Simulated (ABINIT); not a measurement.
# Li2HN (R3m): G0W0 with ABINIT, start to end, part 3 of 3

How does a plane-wave GW calculation on Li2HN (R3m) run from the first input to the gap?

ABINIT 10.8.3; PBEsol and many-body steps on it, plane waves. Known limits of the many-body steps: not at the basis limit; coarse k mesh.

So far. Step 3 (Bands along the symmetry lines): The gap is 2.408 eV, as in the run before at this level. Step 4 (Empty states on the mesh, 4×4×4 mesh, 29 bands): On this mesh the gap is 2.408 eV.

## (5) Screening, 4×4×4 mesh, 25 bands, screening to 87.1 eV

The RPA dielectric matrix is built and inverted for each q.

This step: RPA screening on PBEsol, plane waves, norm-conserving pseudopotentials.

Input file run.abi:

```
acell 3*1.0 Angstrom
rprim 
  1.801550854310 1.040125870694 3.032341226900
  -1.801550854310 1.040125870694 3.032341226900
  0.000000000000 -2.080251741389 3.032341226900
ntypat 3
znucl 3 1 7
natom 4
typat 1 1 2 3
xred 
  0.282210000000 0.282210000000 0.282210000000
  0.747246000000 0.747246000000 0.747246000000
  0.088517000000 0.088517000000 0.088517000000
  0.975026000000 0.975026000000 0.975026000000
pp_dirpath "pseudos"
pseudos "Li.upf, H.upf, N.upf"
ecut 36
ngkpt 4 4 4
nshiftk 1
shiftk 0 0 0
kptopt 1
chksymbreak 0
istwfk *1
occopt 1
irdwfk 1
optdriver 3
nband 25
ecuteps 3.2
inclvkb 2
awtr 1
symchi 1
indata_prefix "in"
outdata_prefix "out"
tmpdata_prefix "tmp"
```

Command:

```
> OMP_NUM_THREADS=1 mpirun -n 4 abinit run.abi > log
```

Numbers of over 12 decimals in the logs are rounded to 6 here.

The log of the run:

```text
.Version 10.8.3 of ABINIT. v10.8.2 released Aug 2026.

 Symmetries : space group R3 m (#160); Bravais hR (rhombohedral)
[... echo of the input left out ...]
== DATASET  1 ==================================================================
-   mpi_nproc: 4, omp_nthreads: 1 (-1 if OMP is not activated)

--- !DatasetInfo
iteration_state: {dtset: 1, }
dimensions: {natom: 4, nkpt: 13, mband: 25, nsppol: 1, nspinor: 1, nspden: 1, mpw: 2393, }
cutoff_energies: {ecut:  36.0, pawecutdg:  -1.0, }
electrons: {nelect:   1.20000000E+01, charge:   0.00000000E+00, occopt:   1.00000000E+00, tsmear:   1.00000000E-02, }

 SCREENING: Calculation of the susceptibility and dielectric matrices

 Based on a program developped by R.W. Godby, V. Olevano, G. Onida, and L. Reining.
 Incorporated in ABINIT by V. Olevano, G.-M. Rignanese, and M. Torrent.
.Using double precision arithmetic ; gwpc =  8

[... cell and pseudopotentials left out ...]
--------------------------------------------------------------------------------

 ==== K-mesh for the wavefunctions ====
 Number of points in the irreducible wedge :    13
[... list of points left out ...]
 Together with  6 symmetry operations and time-reversal symmetry
 yields    64 points in the full Brillouin Zone.

 ==== Q-mesh for the screening function ====
 Number of points in the irreducible wedge :    13
[... list of points left out ...]
 Together with  6 symmetry operations and time-reversal symmetry
 yields    64 points in the full Brillouin Zone.

 setmesh: FFT mesh size selected  =    24x   24x   24
          total number of points  =        13824

 vcoul_init : cutoff-mode = AUXILIARY_FUNCTION
 q-points for optical limit:   1
     1)      0.000010    0.000020    0.000030

- screening: taking advantage of time-reversal symmetry
- Maximum band index for partially occupied states nbvw = 6
- Remaining bands to be divided among processors   nbcw = 19
- Number of bands treated by each node ~4

 Number of electrons calculated from density =   12.0000; Expected =   12.0000
 average of density, n =  0.052158
 r_s =    1.6603
 omega_plasma =   22.0301 [eV]

 calculating chi0 at frequencies [eV] :
  1    0.000000E+00    0.000000E+00
  2    0.000000E+00    2.203013E+01

--------------------------------------------------------------------------------
  q-point number  1        q = ( 0.000000, 0.000000, 0.000000) [r.l.u.]
--------------------------------------------------------------------------------
[... chi0 elements left out ...]
 For q-point:  0.000010 0.000020 0.000030
  dielectric constant =   3.6286
  dielectric constant without local fields =   4.1213

  Average fulfillment of the sum rule on Im[epsilon] for q-point    1 :     35.30  [%]
[... wings left out ...]
  q-point number  2        q = ( 0.250000, 0.000000, 0.000000) [r.l.u.]
--------------------------------------------------------------------------------
[... chi0 elements left out ...]
  Average fulfillment of the sum rule on Im[epsilon] for q-point    2 :     57.35  [%]

 [... 11 further q-points ...]
```

The job ended after 6.3 s (4 MPI ranks of Arm Neoverse V1, shared host; peak memory 0.4 GiB).

Numbers from this step:

```
ε∞ with local fields, on this mesh, along the program's q direction : 3.629
the same without local fields                                       : 4.121
plasma frequency                                                    : 22.03 eV
plane waves in the screening matrix                                 : 59
```

Local fields lower ε∞ by 12 %. On a Γ-centred mesh this coarse the value itself is usually too large, while a short band sum pulls it down.

## (6) Self-energy, 4×4×4 mesh, 25 bands, screening to 87.1 eV

The self-energy is evaluated for the states that the input lists, and the levels follow from it, in one-shot runs by the linearised quasiparticle equation.

This step: G0W0 on PBEsol, plane waves, norm-conserving pseudopotentials.

Changes to run.abi since step 5:

```diff
@@ -25,8 +25,15 @@
 irdwfk 1
-optdriver 3
+optdriver 4
 nband 25
+gwcalctyp 0
+ecutsigx 36
+symsigma 1
+nkptgw 1
+kptgw 
+  0.0000000000 0.0000000000 0.0000000000
+bdgw 
+  5 8
 ecuteps 3.2
-inclvkb 2
-awtr 1
-symchi 1
+irdscr 1
+ppmodel 1
 indata_prefix "in"
```

The log of the run:

```text
.Version 10.8.3 of ABINIT. v10.8.2 released Aug 2026.

 Symmetries : space group R3 m (#160); Bravais hR (rhombohedral)
[... echo of the input left out ...]
== DATASET  1 ==================================================================
-   mpi_nproc: 4, omp_nthreads: 1 (-1 if OMP is not activated)

--- !DatasetInfo
iteration_state: {dtset: 1, }
dimensions: {natom: 4, nkpt: 13, mband: 25, nsppol: 1, nspinor: 1, nspden: 1, mpw: 2393, }
cutoff_energies: {ecut:  36.0, pawecutdg:  -1.0, }
electrons: {nelect:   1.20000000E+01, charge:   0.00000000E+00, occopt:   1.00000000E+00, tsmear:   1.00000000E-02, }

 SIGMA: Calculation of the GW corrections

 Based on a program developped by R.W. Godby, V. Olevano, G. Onida, and L. Reining.
 Incorporated in ABINIT by V. Olevano, G.-M. Rignanese, and M. Torrent.
.Using double precision arithmetic ; gwpc =  8

[... cell and pseudopotentials left out ...]
--------------------------------------------------------------------------------

 ==== K-mesh for the wavefunctions ====
 Number of points in the irreducible wedge :    13
[... list of points left out ...]
 Together with  6 symmetry operations and time-reversal symmetry
 yields    64 points in the full Brillouin Zone.

 ==== Q-mesh for screening function ====
 Number of points in the irreducible wedge :    13
[... list of points left out ...]
 Together with  6 symmetry operations and time-reversal symmetry
 yields    64 points in the full Brillouin Zone.

 vcoul_init : cutoff-mode = AUXILIARY_FUNCTION
 q-points for optical limit:   1
     1)      0.000010    0.000020    0.000030
 setmesh: FFT mesh size selected  =    40x   40x   40
          total number of points  =        64000

 Number of electrons calculated from density =   12.0000; Expected =   12.0000
 average of density, n =  0.052158
 r_s =    1.6603
 omega_plasma =   22.0301 [eV]

 === KS Band Gaps ===
  >>>> For spin  1
   Minimum direct gap =   2.4084 [eV], located at k-point      :   0.0000  0.0000  0.0000
   Fundamental gap    =   2.4084 [eV], Top of valence bands at :   0.0000  0.0000  0.0000
                                       Bottom of conduction at :   0.0000  0.0000  0.0000
 SIGMA fundamental parameters:
 PLASMON POLE MODEL  1
 number of plane-waves for SigmaX                 2373
 number of plane-waves for SigmaC and W             59
 number of plane-waves for wavefunctions          2373
 number of bands                                    25
 number of independent spin polarizations            1
 number of spinorial components                      1
 number of k-points in IBZ                          13
 number of q-points in IBZ                          13
 number of symmetry operations                       6
 number of k-points in BZ                           64
 number of q-points in BZ                           64
 number of frequencies for dSigma/dE                 9
 frequency step for dSigma/dE [eV]                0.25
 number of omega for Sigma on real axis              0
 max omega for Sigma on real axis  [eV]           0.00
 zcut for avoiding poles [eV]                     0.10

 EPSILON^-1 parameters (SCR file):
 dimension of the eps^-1 matrix on file             59
 dimension of the eps^-1 matrix used                59
 number of plane-waves for wavefunctions          2373
 number of bands                                    25
 number of q-points in IBZ                          13
 number of frequencies                               2
 number of real frequencies                          1
 number of imag frequencies                          1

 matrix elements of self-energy operator (all in [eV])

 Perturbative Calculation

--- !SelfEnergy_ee
iteration_state: {dtset: 1, }
kpoint     : [   0.000,    0.000,    0.000, ]
spin       : 1
KS_gap     :    2.408
QP_gap     :    3.882
Delta_QP_KS:    1.473
data: !SigmaeeData |
     Band     E0 <VxcDFT>   SigX SigC(E0)      Z dSigC/dE  Sig(E)    E-E0       E
        5   1.344 -15.942 -19.982   3.531   0.775  -0.290 -16.336  -0.394   0.950
        6   1.344 -15.942 -19.982   3.531   0.775  -0.290 -16.336  -0.394   0.950
        7   3.753 -10.253  -5.816  -3.122   0.821  -0.218  -9.174   1.079   4.831
        8   8.129  -9.332  -4.079  -3.476   0.827  -0.210  -7.864   1.468   9.596

== END DATASET(S) ==============================================================
================================================================================

 -outvars: echo values of variables after computation  --------
           etotal      0.0000000000E+00
            nband          25
             nkpt          13
          spgroup         160
 [... the other variables as echoed above ...]

 Calculation completed.
```

Elapsed: 2.9 s, on 4 MPI ranks; peak memory 0.12 GiB.

This step gave:

- G0W0 gap on the points computed: 3.881 eV
- starting gap on the mesh: 2.408 eV
- k of the valence top: 0, 0, 0
- k of the conduction bottom: 0, 0, 0
- Z at the valence top: 0.775
- Z at the conduction bottom: 0.821
- least direct G0W0 gap on the computed points: 3.881 eV

The gap on the mesh goes from 2.41 eV to 3.88 eV, a correction of +1.47 eV.

Limits: finite bands, cutoff and mesh; coarse k mesh. v1 is the top filled band, c1 the lowest empty one. Levels before and after the correction, in eV, zero at the valence-band top of each column:

```
           conduction bottom  valence top
Kohn-Sham               2.41         0.00
     G0W0               3.88         0.00
```

```
             level  energy (eV)
Kohn-Sham  Γ v2-v1        0.000
Kohn-Sham     Γ c1        2.408
Kohn-Sham     Γ c2        6.784
     G0W0  Γ v2-v1        0.000
     G0W0     Γ c1        3.881
     G0W0     Γ c2        8.646
```

## (7) Where the time went

Times are wall times on 4 MPI ranks of Arm Neoverse V1, shared host, good to a factor of about two.

```csv
step,time,share,memory (GiB)
ground state,21 s,48 %,0.33
bands along the symmetry lines,7.9 s,18 %,0.27
empty states on the mesh,6.3 s,14 %,0.25
screening,6.3 s,14 %,0.4
self-energy,2.9 s,6 %,0.12
```

## (8) What came out

| Quantity | Value |
| --- | --- |
| PBEsol gap | 2.41 eV, direct |
| G0W0 gap on the mesh | 3.88 eV |
| GW settings | 4×4×4 mesh, 25 bands, screening to 87.1 eV, Godby-Needs plasmon pole |
| known limits | not at the basis limit; coarse k mesh |

What this shows: G0W0 moves the gap on the mesh from 2.41 eV to 3.88 eV (+1.47 eV), with Z of 0.78 and 0.82 at the edges. Local fields lower the RPA ε∞ on this mesh from 4.12 to 3.63; a Γ-centred mesh this coarse tends to raise both, most where the direct gap is narrow, while a short band sum lowers them. Only 1 of the mesh's irreducible points was corrected, so a valley elsewhere could overtake. The dearest step here is «ground state». Bands and cutoff are finite, so the gap is not at the basis limit. The miss can reach some tenths of an eV and take either sign; the mesh is an error of its own. In the G0W0 run levels were corrected at 1 k point alone, so a gap called «on the mesh» is the least over those, and an edge elsewhere would be missed. The 4×4×4 mesh is coarse for this cell, which bears on the long-range parts of exchange and screening.

[Paths, hosts, dates, memory and timing lines, banners, echoed tables and standing remarks are left out of the program output.]

[Logs are printed without paths, hosts, clocks, repeated set-up lines and the standing remarks that a program may print on its own settings, such as how far it seeks lower states.]

[Runs of the session that timed out or met a known fault of the program may be left out.]

[Hosts, paths, dates, database ids (printed as entryN), source tags and the programs' standing remarks are cut or masked in the printed files.]

[G0W0 gaps are taken among the corrected bands and points alone; a level outside them can change the order at an edge.]

[Where the unnamed code stands beside ABINIT at settings called matched, ABINIT's density can come from a denser mesh and the files from another edition; pairs whose starting gaps differed by over 0.03 eV were left out, so agreement reads better than it is.]
